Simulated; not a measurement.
# Ru_Si in SiO2 (P3_121), charge 0, part 2 of 2

One charge state (0) of a substitutional impurity in SiO2 (P3_121), run in a cell of 72 host atoms with 1 Si taken out and 1 Ru put in.

Plane-wave PAW DFT, r2SCAN; relaxation and single points of a defect supercell.

So far: Set-up; Geometry, r2SCAN.

## (3) Single point

Level of this step: plane-wave PAW DFT, r2SCAN; single point of a neutral defect supercell on the structure relaxed with r2SCAN; PAW set soft_1.

The relaxed structure is kept and the sampling changed to a 2×2×2 shifted mesh. This run also reports how far each state near the gap is spread, and the spin density at the nuclei.

The sampling is now a 2×2×2 shifted mesh.

q0_M2.point/input.yaml reads:

```yaml
crystal:
  checkpoint: "../q0_M2.relax.run"
  host: checkpoint
basis:
  ecutwfc: 500
  xc_grid: 2
hamiltonian:
  xc: r2scan
  pseudopotentials: { kind: paw, paw: { folder: soft_1 } }
kpoints:
  mp_grid: { grid: [2, 2, 2], shift: [0.5, 0.5, 0.5] }
magnetization:
  spin_polarized: true
  initial_magnetization: 2
  spin_locking: { lock_magnetization: hard }
scf:
  occupations: { method: fermi_dirac, width: 0.01 }
  max_iter: 80
output:
  forces: true
  eigenvalues: true
  charged_corrections:
    epsilon: [2.49, 2.49, 2.52]
    static_epsilon: [4.64, 4.64, 4.86]
    defect_position: [0.265514, 0.265514, 0.5]
  eigenstates: { localisation: true }
  populations: true
  efg: {}
  band_densities: [{ bands: [v1, v1] }, { bands: [c1, c1] }]
  write_density: true
  write_potential: true
  volumetric_format: npy
  elf: true
checkpoint:
  read: "../q0_M2.relax.run"
  write: "../q0_M2.point.run"
  compress: false
  write_wavefunctions: false
  write_every: 100000
```

The run is started by

```console
> dft run input.yaml --threads 4 --pin off --max-ram 15073MiB --backend cpu --events-out ev --progress --plain --runs-dir out
```

Numbers of over 12 decimals in the logs are rounded to 6 here.

Output:

```text
[...]
crystal.checkpoint: the structure is that of <dir>, a `relax` run, at its step 11: its result, under r2scan at a charge of 0 e; 72 atoms read, 1 with a starting moment; crystal.structure_sha256 for this input is
Ru: output.efg is read without spin–orbit coupling, which moves field gradients at and beside such atoms by some per cent and up to a factor of two; PAW files take it under magnetization.noncollinear and magnetization.spin_orbit
[...]
Crystal: 72 atoms, lattice volume = 908.797 Å³
Basis set: ecut = 500 eV, 23025 PW (Γ), exchange–correlation on 144×144×160 points (8 copies of the dense FFT grid, shifted against one another)
Bands: 271, of which v1, the nominal top of the filled ones, is band 198 counted from 1 (197 counted from 0)
Symmetry: 1 space group operations
[...]
k-points: 4 of 8 (time reversal used)
[...]
Stability of the state it starts from, as read at its close in the collinear treatment: not read, because the mixer in use, unlike msr1, does not test its closes by its own steps (another_mixer); its run was given moments
Starting moments: Σ|m| = 2 μB on 1 of 72 sites; this step starts from the density that it was given
[...]
SCF iter   6: F=-47964.808889 eV  HF=-47964.808889 eV  |F-HF|=1.17e-8  |Δ(HF+E_count)|=   2.01e-8  Δρ=1.81e-6 (↑1.58e-6 ↓1.81e-6)  dr2=4.25e-8  dr2_τ=4.69e-10  dr2_m=1.59e-9  M=2.000 μB ∫|m|=2.171 μB  ethr=2.53e-11  ⟨swp⟩=9.0  Hψ=12136  notcnv=0
SCF 1 converged in 6 iterations: F = -47964.808889 eV  dr2 = 4.25e-8
[...]
this state was not tested for a lower state beside it, because the mixer in use, unlike msr1, does not test its closes by its own steps (another_mixer; see scf.mixing.algorithm and scf.lower_state_search)
SCF converged after 6 iterations
Magnetization: 2.0000 μB (199.0000 up, 197.0000 down)
Absolute magnetization: 2.1772 μB (∫|ρ↑−ρ↓|, with the PAW one-centre terms)
[...]
Per-site moments (μB) at R_I (Å): [(6.093057660188816e-6, 0.666980), (0.00299196, 0.667693), (5.66658219532678e-5, 0.664900), [... 69 left out ...]
Free energy (F): -47964.808889 eV
[...]
Internal energy: -47964.808889 eV  (E = F + TS)
E sigma→0 (E₀):  -47964.808889 eV
Fermi energy:    5.027203 (↑ 4.929357, ↓ 5.027203) eV
[...]
--- Forces (eV/Å), atoms counted from 1 ---
  atom   1  Si    -0.00035103    -0.00189208     0.00027791
  atom   2  Si     0.00408917     0.00080463     0.00171679
  [... 1 atom left out ...]
  atom   4  O     -0.00438905    -0.00931759     0.00612530
  [... 4 atoms left out ...]
  atom   9  O      0.00185746     0.00132437    -0.00228554
  atom  10  Ru    -0.00041202     0.00239499    -0.00523485
  [... 1 atom left out ...]
  atom  12  Si    -0.00012880     0.00246340    -0.00089582
  [... 1 atom left out ...]
  atom  14  O     -0.00240138     0.00036503     0.00347995
  [... 1 atom left out ...]
  atom  16  O     -0.00671659    -0.00630945    -0.00498125
  [... 15 atoms left out ...]
  atom  32  O     -0.00153146    -0.00092730     0.00222338
  [... 5 atoms left out ...]
  atom  38  Si     0.00108592    -0.00104652    -0.00163715
  [... 6 atoms left out ...]
  atom  45  O      0.00058187    -0.00050167     0.00033182
  [... 27 atoms left out ...]
  max |Σ_I F_I| component: 2.88e-4 eV/Å
--- PAW observables at the nuclei: V_zz in 10²¹ V/m², potentials from the cell's mean, atoms counted from 1 ---
  [... 2 lines on atoms farther from the defect left out ...]
  atom   2  Si V_zz =    +0.969868   η = 0.8261   by run symmetry: allowed
            electrostatic potential = -1354.443600 V   contact ρ = 12845.570787 e/Å³   contact ρ_s (e/Å³): all electrons +0.242385, valence +0.239014
  [... 2 lines on atoms farther from the defect left out ...]
  atom   4  O  V_zz =   +12.415147   η = 0.6251   by run symmetry: allowed
[...]
atom   9  O  V_zz =    +6.675538   η = 0.5917   by run symmetry: allowed
[...]
atom  10  Ru V_zz =   +18.720710   η = 0.5169   by run symmetry: allowed
[...]
atom  12  Si V_zz =    +0.965147   η = 0.8294   by run symmetry: allowed
[...]
atom  14  O  V_zz =    +6.664248   η = 0.5925   by run symmetry: allowed
[...]
atom  16  O  V_zz =   +12.415546   η = 0.6276   by run symmetry: allowed
[...]
atom  32  O  V_zz =    +9.084684   η = 0.1281   by run symmetry: allowed
[...]
atom  38  Si V_zz =    +1.488594   η = 0.7897   by run symmetry: allowed
[...]
atom  45  O  V_zz =    +9.086635   η = 0.1281   by run symmetry: allowed
[...]
--- Band table (eV; the first three rows and the last of 8) ---
[...]
[... further k-points left out ...]
--- Löwdin populations: 72 sites ---
  site symbol       q [e]    m [muB]
     0     Si      2.1991     0.0001
     1     Si      2.2271     0.0046
  [... 1 atom left out ...]
     3      O      6.7073     0.0418
  [... 4 atoms left out ...]
     8      O      6.7398     0.1977
     9     Ru     14.4118     1.4396
  [... 1 atom left out ...]
    11     Si      2.2271     0.0045
  [... 1 atom left out ...]
    13      O      6.7397     0.1978
  [... 1 atom left out ...]
    15      O      6.7073     0.0431
  [... 15 atoms left out ...]
    31      O      6.7866     0.0028
  [... 5 atoms left out ...]
    37     Si      2.2245     0.0056
  [... 6 atoms left out ...]
    44      O      6.7866     0.0028
  [... 27 atoms left out ...]
  spilling = 0.013100 (of n_electrons = 396.000000)
--- Band densities, each state counted as filled ---
  window                                       electrons  max residual (eV)  cut levels
  bands: [v1, v1]                    1.000000 + 1.000000             4.4e-4           0
  bands: [c1, c1]                    1.000000 + 1.000000             3.9e-4           0
```

The job ended after 5 min (4 threads of Arm Neoverse V1, shared host; peak memory 6.3 GiB).

Reading the cycles: dr2 is the Hartree energy of the density residual (eV), the measure of convergence; HF is the Harris–Foulkes estimate of the energy, which meets the free energy F at convergence.

Under r2SCAN at a 2×2×2 shifted mesh the largest force component on this structure is 0.01 eV/Å.

States next to the filling edge at the first k-point, on the run's own zero (eigenstates.tsv). The participation number counts the atoms that a state is spread over, of 72; bands count from 0.

```
spin  band  energy (eV)  occupation  participation  largest share on  share
down   191        2.103        1.00           43.7                O7   0.04
down   192        2.131        1.00           36.2               O68   0.06
down   193        2.146        1.00           38.0               O22   0.05
down   194        2.184        1.00           36.6               O54   0.06
down   195        2.201        1.00           32.5               O23   0.07
down   196        4.645        1.00            2.4              Ru10   0.61
down   197        5.409        0.00            2.2              Ru10   0.65
down   198        6.196        0.00            2.4              Ru10   0.62
down   199        6.370        0.00            2.2              Ru10   0.66
down   200        7.054        0.00            2.9              Ru10   0.57
down   201        9.662        0.00           65.9               O70   0.02
  up   193        2.132        1.00           35.6               O69   0.05
  up   194        2.159        1.00           39.7               O54   0.05
  up   195        2.182        1.00           39.7               O17   0.05
  up   196        3.441        1.00            3.4              Ru10   0.50
  up   197        4.099        1.00            2.8              Ru10   0.55
  up   198        4.222        1.00            3.1              Ru10   0.52
  up   199        5.634        0.00            2.5              Ru10   0.60
  up   200        6.725        0.00            2.9              Ru10   0.56
  up   201        9.630        0.00           65.0               O70   0.03
  up   202       10.337        0.00           51.6              Ru10   0.04
  up   203       10.413        0.00           56.2               O25   0.03
```

Under r2SCAN at the first k-point of a 2×2×2 shifted mesh, the highest filled state is spin down, spread over 2 of 72 atoms, and the lowest empty one, 0.76 eV above it, is spin down, spread over 2 of 72 atoms.

Löwdin populations of the atoms near the centre, and their excess over far atoms of the same element, which can also hold differences between inequivalent host sites (the log counts sites from 0):

```
atom  distance from the centre (Å)  electrons  excess
Ru10                          0.38     14.412       -
  O4                          1.68      6.707  -0.084
 O16                          1.69      6.707  -0.084
  O9                          2.00      6.740  -0.051
 O14                          2.00      6.740  -0.051
 Si2                          3.01      2.227   0.027
Si12                          3.01      2.227   0.027
 O32                          3.31      6.787  -0.005
```

The largest moments in the atoms' spheres: Ru10 1.04, O14 0.14, O9 0.14, O16 0.03, O4 0.03, Si30 0.00 μB.

Isotropic hyperfine couplings from the contact spin densities (Fermi contact term with core polarisation, no dipolar part), the largest:

```
atom  isotope  distance from the centre (Å)  contact spin density (e/Å³)  A (MHz)
Ru10    101Ru                          0.38                        -5.16     88.0
 O14      17O                          2.00                        0.689    -30.9
  O9      17O                          2.00                        0.685    -30.8
Si30     29Si                          3.34                        0.262    -17.2
Si38     29Si                          3.32                        0.260    -17.1
 Si2     29Si                          3.01                        0.242    -16.0
Si12     29Si                          3.01                        0.242    -15.9
  O4      17O                          1.68                        0.296    -13.3
 O16      17O                          1.69                        0.295    -13.3
 O32      17O                          3.31                       0.0568     -2.5
```

Spin density in the ac plane at fractional y = 0.266, through the centre, with atoms of Si and O and Ru within 0.45 Å of it.

Ten even steps from '0' (-0.01 e/Å³) to '9' (0.68 e/Å³), each cell a mean:
```
0000000000000000000000000000
0000000000000000000000000000
0000000000000000000000000000
0000000000000000000000000000
0000000000000000000000000000
0000000000000000000000000000
0000000000000000000000000000
0000000000000000000000000000
0000000000000000000000000000
0000000000000000000000000000
0000014424200000000000000000
0000025489300100000000000000
0000011393002300000000000000
0000000142002200000000000000
0000000000000000000000000000
0000000000000000000000000000
0000000000000000000000000000
0000000000000000000000000000
0000000000000000000000000000
0000000000000000000000000000
0000000000000000000000000000
0000000000000000000000000000
0000000000000000000000000000
0000000000000000000000000000
```
Columns run along a (9.8 Å), rows up along c (10.8 Å). Atoms in or near the plane, at fractional coordinates: Si at (0.27, 0.00), Si at (0.01, 0.33), O at (0.16, 0.37), O at (0.46, 0.45), Ru at (0.30, 0.50), Si at (0.00, 0.84), O at (0.14, 0.89), O at (0.43, 0.94), Si at (0.76, 0.00), Si at (0.52, 0.33), O at (0.94, 0.45), Si at (0.78, 0.49), Si at (0.50, 0.83), O at (0.93, 0.95).

ELF in the ac plane at fractional y = 0.266, through the centre, with atoms of Si and O and Ru within 0.45 Å of it. It is the smooth field of the valence electrons, not physical close to the nuclei.

Values, 13 rows by 16 columns, each cell a mean:
```
0.37 0.36 0.69 0.67 0.26 0.68 0.72 0.78 0.36 0.31 0.64 0.62 0.25 0.71 0.65 0.76
0.24 0.64 0.78 0.78 0.30 0.39 0.71 0.69 0.26 0.57 0.78 0.77 0.28 0.34 0.66 0.62
0.34 0.28 0.40 0.37 0.08 0.04 0.15 0.22 0.39 0.33 0.31 0.33 0.09 0.03 0.11 0.22
0.55 0.31 0.04 0.11 0.26 0.11 0.04 0.41 0.75 0.63 0.15 0.01 0.02 0.01 0.06 0.35
0.18 0.06 0.04 0.34 0.52 0.31 0.04 0.16 0.41 0.29 0.04 0.05 0.17 0.14 0.02 0.09
0.09 0.01 0.07 0.23 0.34 0.38 0.15 0.29 0.20 0.03 0.07 0.15 0.20 0.18 0.20 0.26
0.54 0.05 0.15 0.42 0.57 0.48 0.51 0.70 0.76 0.17 0.14 0.24 0.21 0.43 0.75 0.76
0.55 0.32 0.64 0.59 0.33 0.25 0.59 0.68 0.72 0.25 0.58 0.76 0.47 0.43 0.71 0.73
0.20 0.41 0.76 0.81 0.49 0.06 0.17 0.34 0.25 0.24 0.65 0.77 0.52 0.08 0.31 0.37
0.61 0.39 0.20 0.28 0.12 0.01 0.05 0.36 0.70 0.55 0.17 0.18 0.10 0.01 0.06 0.35
0.61 0.39 0.05 0.04 0.15 0.11 0.03 0.31 0.61 0.46 0.08 0.04 0.12 0.07 0.04 0.36
0.11 0.05 0.04 0.14 0.36 0.31 0.05 0.03 0.10 0.05 0.05 0.13 0.27 0.19 0.04 0.05
0.18 0.03 0.14 0.15 0.22 0.27 0.47 0.48 0.13 0.03 0.14 0.15 0.20 0.33 0.60 0.60
```
Columns run along a (9.8 Å), rows up along c (10.8 Å). Atoms in or near the plane, at fractional coordinates: Si at (0.27, 0.00), Si at (0.01, 0.33), O at (0.16, 0.37), O at (0.46, 0.45), Ru at (0.30, 0.50), Si at (0.00, 0.84), O at (0.14, 0.89), O at (0.43, 0.94), Si at (0.76, 0.00), Si at (0.52, 0.33), O at (0.94, 0.45), Si at (0.78, 0.49), Si at (0.50, 0.83), O at (0.93, 0.95).

Valence density in the ac plane at fractional y = 0.266, through the centre, with atoms of Si and O and Ru within 0.45 Å of it. It is the smooth field of the valence electrons, not physical close to the nuclei.

Ten steps, logarithmic in the rise over the least value, from '_' (0.0 e/Å³) to '@' (7.9 e/Å³), each cell a mean:
```
--::::--======::--++**%%%%**--..::--======::--++##@@%%**
==--==++####++==--++##%%%%##==----++****++----++##%%%%##
----++**%%##**--::--++**##++==--==**####++--::--==****++
::::==++**++==::....::--==--::::==++++++--::....::------
----------::..________..::----------::::..________..::--
====::....____________..::--++++==::..____________..::--
----::..______....______::--++++==::..____________..::--
::....____..::::::....__..::------..________________....
__________..--==--::..____........____....::::..________
________..::--====--::..______________..::----::..______
..______..--++##%%##==--::::::..____..::------::::::::..
--..____::==##@@@@%%**++****++--..__..::::::::--==++**++
++::....::==##@@@@%%**##@@@@##==::..::----::::==**%%@@%%
++--::--++++++****++==**%%@@##++--::==++++==--==**%%@@%%
==----++####**==--::::==++**++==--==++****++--::==++****
::::==++####**==::......------::--==++**++==::....------
------========::..______::----------------::..____..::--
====--::::....__________::--++++==--......________..::--
====--::________________..--==++==::..____________..::--
----::..______....______..::----::..______....______..::
......____..::::::....______......____....::::..______..
________..::::----::..______________..::::----::..______
________..::------::::::....________..::----::::::::::..
::____..::::::::::--======--..____..::::::::::==++**++==
```
Columns run along a (9.8 Å), rows up along c (10.8 Å). Atoms in or near the plane, at fractional coordinates: Si at (0.27, 0.00), Si at (0.01, 0.33), O at (0.16, 0.37), O at (0.46, 0.45), Ru at (0.30, 0.50), Si at (0.00, 0.84), O at (0.14, 0.89), O at (0.43, 0.94), Si at (0.76, 0.00), Si at (0.52, 0.33), O at (0.94, 0.45), Si at (0.78, 0.49), Si at (0.50, 0.83), O at (0.93, 0.95).

## (4) Outcome

```json
{
  "charge": "0",
  "total moment": "2.00 μB, locked in the input",
  "energy over the lowest state of this charge, uncorrected": "0.28 eV",
  "energy gained in the first finished relaxation of this state as set up": "9.99 eV, from the randomly displaced start",
  "largest displacement from the ideal sites": "0.60 Å",
  "neighbours of Ru10": "O 1.86, O 1.86, O 1.89, O 1.89, Si 3.21, Si 3.21, Si 3.24, Si 3.24 Å",
  "move of Ru10 off its site": "0.38 Å",
  "highest filled state at the first k-point": "spin down, spread over 2 of 72 atoms",
  "lowest empty state at the first k-point": "0.76 eV above it, spin down, spread over 2 of 72 atoms",
  "largest moment in an atom's sphere": "1.04 μB on Ru10",
  "largest contact hyperfine coupling": "88 MHz (101Ru, Ru10)"
}
```

At charge 0 the cell relaxes by 9.99 eV from its start (a figure that depends in part on that start) in its first finished relaxation; after the last one (r2SCAN) atoms stand up to 0.60 Å from the ideal sites; at the first k-point the highest filled state is spread over 2 of 72 atoms and the lowest empty one lies 0.76 eV above it. Another run of this charge, with another spin or start, lies 0.28 eV lower under r2SCAN at a 2×2×2 shifted mesh, so this is not the ground state. The energy fell by 9.987 eV from the randomly displaced start; against the sites as typed, O9 ends farthest off, by 0.60 Å, once the mean shift is taken out. Keep in mind: r2SCAN makes the gap too small and tends to spread out bound carriers; spin–orbit coupling, which can matter with heavy atoms, is left out.

[Logs are printed without paths, hosts, clocks, repeated set-up lines and the standing remarks that a program may print on its own settings, such as how far it seeks lower states.]

[Hosts, paths, dates, database ids (printed as entryN), source tags and the programs' standing remarks are cut or masked in the printed files.]

[A defect's name tells the site on which it was built; relaxed atoms can leave that site.]

[For some hosts the program warned that the k-mesh of the response run may be too coarse for force constants and the static dielectric constant; such warnings are not shown here.]
